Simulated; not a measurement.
# hcp Co(0001) / hcp Ru(0001) interface: transmission and 2AR, part 2 of 2

How much resistance does one hcp Co(0001) / hcp Ru(0001) interface add to a current across the layers? Experiment: current-perpendicular-to-plane resistances of sputtered multilayers at 4.2 K give 2AR* = 1 fΩ m² and a spin-asymmetry γ = -0.2 (J. Bass, CPP magnetoresistance of magnetic multilayers: a critical review, arXiv:1511.07387 (2015), Table 13). Those interfaces are textured, rough and intermixed over some layers.

unnamed code; plane-wave DFT, PBE, PAW files, collinear spin; ballistic transport by layer matching (Landauer), zero bias (the session's first sound run).

So far, absolute magnetization (μB): step 2 (transmission: PBE) 21.2; step 6 (LDA) 19.7; step 8 (r2SCAN, cutoff 500 eV) 25.5.

## (10) Transmission: PBE on the lower metal's lattice, k-mesh 17×17×1, in plane spacing 2.5054 Å

The common lattice is now the lower metal's own, which puts all the misfit on the upper one. To save time only the energies from -0.06 to 0.06 eV are solved. The mesh is 56×56 and the cutoff, the files' own for this level, 420 eV.

This step: plane-wave DFT, PBE, PAW files, collinear spin; ballistic transport by layer matching (Landauer), zero bias.

The cell differs from the one that the last finished run ended in (a 2.606 → 2.505 Å, b 2.606 → 2.505 Å, c 50.390 → 54.502 Å).

The input, input.yaml:

```yaml
crystal:
  lattice:
    - [2.5054, 0.0, 0.0]
    - [-1.2527, 2.1697400466, 0.0]
    - [0.0, 0.0, 54.5015401793]
  atoms:
    - { symbol: Co, position: [0.0, 0.0, 0.0183481053], spin: 2.0 }
    - { symbol: Co, position: [0.3333333333, 0.6666666667, 0.0558635589], spin: 2.0 }
    - { symbol: Co, position: [0.0, 0.0, 0.0933790125], spin: 2.0 }
    - { symbol: Co, position: [0.3333333333, 0.6666666667, 0.130894466], spin: 2.0 }
    - { symbol: Co, position: [0.0, 0.0, 0.1684099196], spin: 2.0 }
    - { symbol: Co, position: [0.3333333333, 0.6666666667, 0.2059253732], spin: 2.0 }
    - { symbol: Co, position: [0.0, 0.0, 0.2434408267], spin: 2.0 }
    - { symbol: Co, position: [0.3333333333, 0.6666666667, 0.2809562803], spin: 2.0 }
    - { symbol: Co, position: [0.0, 0.0, 0.3184717339], spin: 2.0 }
    - { symbol: Co, position: [0.3333333333, 0.6666666667, 0.3559871874], spin: 2.0 }
    - { symbol: Co, position: [0.0, 0.0, 0.393502641], spin: 2.0 }
    - { symbol: Co, position: [0.3333333333, 0.6666666667, 0.4310180946], spin: 2.0 }
    - { symbol: Ru, position: [0.0, 0.0, 0.4726847613] }
    - { symbol: Ru, position: [0.3333333333, 0.6666666667, 0.518502641] }
    - { symbol: Ru, position: [0.0, 0.0, 0.5643205208] }
    - { symbol: Ru, position: [0.3333333333, 0.6666666667, 0.6101384005] }
    - { symbol: Ru, position: [0.0, 0.0, 0.6559562803] }
    - { symbol: Ru, position: [0.3333333333, 0.6666666667, 0.7017741601] }
    - { symbol: Ru, position: [0.0, 0.0, 0.7475920398] }
    - { symbol: Ru, position: [0.3333333333, 0.6666666667, 0.7934099196] }
    - { symbol: Ru, position: [0.0, 0.0, 0.8392277994] }
    - { symbol: Ru, position: [0.3333333333, 0.6666666667, 0.8850456791] }
    - { symbol: Ru, position: [0.0, 0.0, 0.9308635589] }
    - { symbol: Ru, position: [0.3333333333, 0.6666666667, 0.9766814387] }
magnetization:
  spin_polarized: true
kpoints:
  mp_grid: { grid: [17, 17, 1] }
hamiltonian:
  xc: pbe
scf:
  occupations: { method: fermi_dirac, width: 0.1 }
output:
  transmission:
    leads: [[5, 7], [17, 19]]
    kmesh: [56, 56]
    e_range: [-0.06, 0.06]
    de: 0.04
  write_potential: true
  write_density: true
  volumetric_format: npy
```

Started as:

```console
$ dft run input.yaml --threads 4 --pin off --max-ram 15360MiB --backend cpu --events-out ev --progress --plain --runs-dir out
```

Elapsed: 6.5 min, on 4 threads of Arm Neoverse V1, shared host; peak memory 4 GiB.

This step gave:

| Property | Result |
| --- | --- |
| free energy | -132050.4082 eV |
| energy at zero smearing | -132049.9734 eV |
| Fermi energy | 21.16 eV |
| magnetization | 19.40 μB |
| absolute magnetization | 21.68 μB |
| cell area | 5.436 Å² |
| step of the lead's potential | 2.3 meV |
| step of the upper lead's potential | 3.6 meV |

Per spin. Table of transmission, zone mean by energy, zero at the Fermi level:

```tsv
energy (eV)	T up	T down
-0.0600	0.440	0.839
-0.0200	0.457	0.849
0.0200	0.457	0.848
0.0600	0.477	0.879
```

Nearest the Fermi level spin up passes 0.457 of 0.582 channels of the lower lead and spin down 0.849 of 1.30.

## (11) Resistance: PBE on the lower metal's lattice

This step: plane-wave DFT, PBE, PAW files, collinear spin; ballistic transport by layer matching (Landauer), zero bias; specific resistance of one interface, 1/T less the mean of the leads' 1/N.

This step gave:

```yaml
area_resistance: 0.4747 fΩ m²
t_over_the_leads_mean_channel_count: 0.4867
spin_asymmetry_gamma: -0.3518 (R down - R up) / (R down + R up)
twice_the_interface_resistance_2ar_or_2ar_star_for_magnets: 1.083 fΩ m²
```

2AR*, the mean of the two spins' resistances, is 1.08 fΩ m² here, against 1.85 in the first run; 48.7 % of the two leads' mean channel count pass, 50.3 % before.

## (12) Transmission: PBE on the upper metal's lattice, in plane spacing 2.7058 Å, lattice of Ru

And the upper metal's lattice, which puts it on the lower one. To save time only the energies from -0.06 to 0.06 eV are solved. The mesh is 52×52 and the cutoff, the files' own for this level, 420 eV.

This step: plane-wave DFT, PBE, PAW files, collinear spin; ballistic transport by layer matching (Landauer), zero bias.

The cell differs from the one that the last finished run ended in (a 2.505 → 2.706 Å, b 2.505 → 2.706 Å, c 54.502 → 46.727 Å).

The input, input.yaml:

```yaml
crystal:
  lattice:
    - [2.7058, 0.0, 0.0]
    - [-1.3529, 2.3432915376, 0.0]
    - [0.0, 0.0, 46.7273913804]
  atoms:
    - { symbol: Co, position: [0.0, 0.0, 0.0214007239], spin: 2.0 }
    - { symbol: Co, position: [0.3333333333, 0.6666666667, 0.0589161774], spin: 2.0 }
    - { symbol: Co, position: [0.0, 0.0, 0.096431631], spin: 2.0 }
    - { symbol: Co, position: [0.3333333333, 0.6666666667, 0.1339470846], spin: 2.0 }
    - { symbol: Co, position: [0.0, 0.0, 0.1714625381], spin: 2.0 }
    - { symbol: Co, position: [0.3333333333, 0.6666666667, 0.2089779917], spin: 2.0 }
    - { symbol: Co, position: [0.0, 0.0, 0.2464934453], spin: 2.0 }
    - { symbol: Co, position: [0.3333333333, 0.6666666667, 0.2840088988], spin: 2.0 }
    - { symbol: Co, position: [0.0, 0.0, 0.3215243524], spin: 2.0 }
    - { symbol: Co, position: [0.3333333333, 0.6666666667, 0.359039806], spin: 2.0 }
    - { symbol: Co, position: [0.0, 0.0, 0.3965552596], spin: 2.0 }
    - { symbol: Co, position: [0.3333333333, 0.6666666667, 0.4340707131], spin: 2.0 }
    - { symbol: Ru, position: [0.0, 0.0, 0.4757373798] }
    - { symbol: Ru, position: [0.3333333333, 0.6666666667, 0.5215552596] }
    - { symbol: Ru, position: [0.0, 0.0, 0.5673731393] }
    - { symbol: Ru, position: [0.3333333333, 0.6666666667, 0.6131910191] }
    - { symbol: Ru, position: [0.0, 0.0, 0.6590088988] }
    - { symbol: Ru, position: [0.3333333333, 0.6666666667, 0.7048267786] }
    - { symbol: Ru, position: [0.0, 0.0, 0.7506446584] }
    - { symbol: Ru, position: [0.3333333333, 0.6666666667, 0.7964625381] }
    - { symbol: Ru, position: [0.0, 0.0, 0.8422804179] }
    - { symbol: Ru, position: [0.3333333333, 0.6666666667, 0.8880982977] }
    - { symbol: Ru, position: [0.0, 0.0, 0.9339161774] }
    - { symbol: Ru, position: [0.3333333333, 0.6666666667, 0.9797340572] }
magnetization:
  spin_polarized: true
kpoints:
  mp_grid: { grid: [16, 16, 1] }
hamiltonian:
  xc: pbe
scf:
  occupations: { method: fermi_dirac, width: 0.1 }
output:
  transmission:
    leads: [[5, 7], [17, 19]]
    kmesh: [52, 52]
    e_range: [-0.06, 0.06]
    de: 0.04
  write_potential: true
  write_density: true
  volumetric_format: npy
```

The job ended after 6 min (4 threads; peak memory 3.8 GiB).

This step gave:

```
free energy                        : -132055.1943 eV
energy at zero smearing            : -132054.7694 eV
Fermi energy                       : 21.17 eV
magnetization                      : 18.49 μB
absolute magnetization             : 20.48 μB
cell area                          : 6.340 Å²
step of the lead's potential       : 2.9 meV
step of the upper lead's potential : 3.9 meV
```

Per spin. Table of transmission, zone mean by energy, zero at the Fermi level:

```tsv
energy (eV)	T up	T down
-0.0600	0.364	0.949
-0.0200	0.360	0.939
0.0200	0.365	0.928
0.0600	0.368	0.945
```

Nearest the Fermi level spin up passes 0.360 of 0.715 channels of the lower lead and spin down 0.939 of 1.63.

## (13) Resistance: PBE on the upper metal's lattice

This step: plane-wave DFT, PBE, PAW files, collinear spin; ballistic transport by layer matching (Landauer), zero bias; specific resistance of one interface, 1/T less the mean of the leads' 1/N.

Numbers from this step:

```
area resistance                                           : 0.5309 fΩ m²
T over the leads' mean channel count                      : 0.5064
spin asymmetry γ                                          : -0.6161 (R down - R up) / (R down + R up)
twice the interface resistance (2AR, or 2AR* for magnets) : 1.712 fΩ m²
```

2AR*, the mean of the two spins' resistances, is 1.71 fΩ m² here, against 1.85 in the first run; 50.6 % of the two leads' mean channel count pass, 50.3 % before.

## (14) Summary of results

```yaml
2ar_star_pbe: 1.85 fΩ m²
spin_asymmetry_gamma_pbe: -0.631
2ar_star_lda: 1.83 fΩ m²
spin_asymmetry_gamma_lda: -0.681
2ar_star_r2scan: 1.94 fΩ m²
spin_asymmetry_gamma_r2scan: -0.389
2ar_star_pbe_on_the_lower_metal_s_lattice: 1.08 fΩ m²
spin_asymmetry_gamma_pbe_on_the_lower_metal_s_lattice: -0.352
2ar_star_pbe_on_the_upper_metal_s_lattice: 1.71 fΩ m²
spin_asymmetry_gamma_pbe_on_the_upper_metal_s_lattice: -0.616
twice_the_interface_resistance_2ar_or_2ar_star_for_magnets_measured: 1 fΩ m² at 4.2 K (measured, sputtered multilayers; J. Bass, CPP magnetoresistance of magnetic multilayers: a critical review, arXiv:1511.07387 (2015), Table 13)
spin_asymmetry_gamma_measured: -0.2 at 4.2 K (measured, sputtered multilayers; J. Bass, CPP magnetoresistance of magnetic multilayers: a critical review, arXiv:1511.07387 (2015), Table 13)
```

**Reading.** One interface gives 2AR* = 1.85 fΩ m² (PBE). The functionals span 1.83 to 1.94 fΩ m². A mesh a third as fine gives 1.84 against 1.85 fΩ m². The misfit of 7.7 % is shared out in plane at constant volume, which leaves both metals far from their own cubic or hexagonal shape; the values belong to these strained forms. With a misfit of 7.7 %, the choice of the common lattice gives 1.08 on the lower metal's and 1.71 fΩ m² on the upper one's. Against the measured 1 fΩ m², PBE gives 1.85, a ratio of 1.8: a clear miss. A misfit of 7.7 % forced into one lattice distorts both Fermi surfaces, while real films relax by dislocations. The computed spin asymmetry is -0.63 against -0.2, the same sign. The formula assumes diffuse scattering between interfaces; layers sit on ideal sites at each metal's own atomic volume. One magnetic start was tried, and the two spins conduct in parallel without mixing.

[Logs are printed without paths, hosts, clocks, repeated set-up lines and the standing remarks that a program may print on its own settings, such as how far it seeks lower states.]

[Hosts, paths, dates, database ids (printed as entryN), source tags and the programs' standing remarks are cut or masked in the printed files.]
